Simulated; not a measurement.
# As (R-3m, 2 atoms in the cell): optical mode 1 Eg against strain, fitted and tested on a withheld row

The database entry behind the starting cell differs from later determinations by our own check (old inner coordinate), so it need not match the best structure at ambient conditions.

System: As (R-3m, 2 atoms in the cell), 2 As in the cell. From the study “As (R-3m, 2 atoms in the cell) under biaxial strain in the (0001) plane, that of a and b”.

Method: DFT PBEsol, scalar-relativistic, plane waves, PAW; PAW set soft_1. Settings shared by all rows: cutoff 420 eV, 15×15×15 k-mesh. These are harmonic frequencies at zero temperature: anharmonic shifts, linewidths and thermal expansion are left out. The PAW files were made for PBE; the program adapts parts of them to the functional of the run, but their partial waves stay those of PBE, an approximation that was not tested in this session. Only the zone centre was solved, so an instability at another wavevector cannot show here.

Optical modes are counted from below at rest and tracked from member to member by their patterns, and modes that stay within 0.3 cm⁻¹ of each other stand once; labels, where given, are those at rest; the edges not held and the atoms are relaxed in each cell; all runs use 15×15×15 k points and Methfessel-Paxton smearing of 0.2 eV.

Results; the value marked ? is withheld:

```tsv
strain (%)	optical mode 1 Eg (cm⁻¹)
-4	201.12
-3	?
-2	181.76
-1	173.83
0	164.94
1	155.50
2	144.77
3	132.01
4	116.75
```

Choose a law, fit it, and give the withheld optical mode 1 Eg (strain = -3 %).

**Law.** A mode that keeps its pattern shifts smoothly with strain, linearly at first; a cubic holds the slope and its change. In symbols, ω = c0 + c1 x + c2 x² + c3 x³, x in %, with optical mode 1 Eg in cm⁻¹.

**Fit.** Least squares on 8 rows gives c0 = 164.921, c1 = -8.8972, c2 = -0.37684 and c3 = -0.10302.

```tsv
strain (%)	computed	fit	computed − fit
-4	201.12	201.074	0.046
-2	181.76	182.032	-0.272
-1	173.83	173.544	0.286
0	164.94	164.921	0.019
1	155.50	155.544	-0.044
2	144.77	144.795	-0.025
3	132.01	132.056	-0.046
4	116.75	116.709	0.041
```

At zero strain the mode shifts by -8.9 cm⁻¹, or -5.39 %, for each percent of strain.

**Prediction.** At strain = -3 % the law predicts 191.003 cm⁻¹. The computed value is 190.24 cm⁻¹, 0.763 below the prediction (0.4 % of it). The row lies between fitted rows, so this is an interpolation. The miss is 5.3 times the rms residual of the fit, 0.143.

Wall times in the study that this comes from, which may hold more runs than are used here (PBEsol, As, 2 atoms, k-mesh 15×15×15, cutoff 420 eV), all on 4 threads of Intel Xeon at 2.50GHz (Skylake/Cascade Lake), shared host:

| run | runs | wall time |
| --- | --- | --- |
| cell relaxation | 10 | 24 to 59 s each |
| DFPT phonons | 9 | 1.9 to 2.4 min each |

[Logs are printed without paths, hosts, clocks, repeated set-up lines and the standing remarks that a program may print on its own settings, such as how far it seeks lower states.]

[Hosts, paths, dates, database ids (printed as entryN), source tags and the programs' standing remarks are cut or masked in the printed files.]
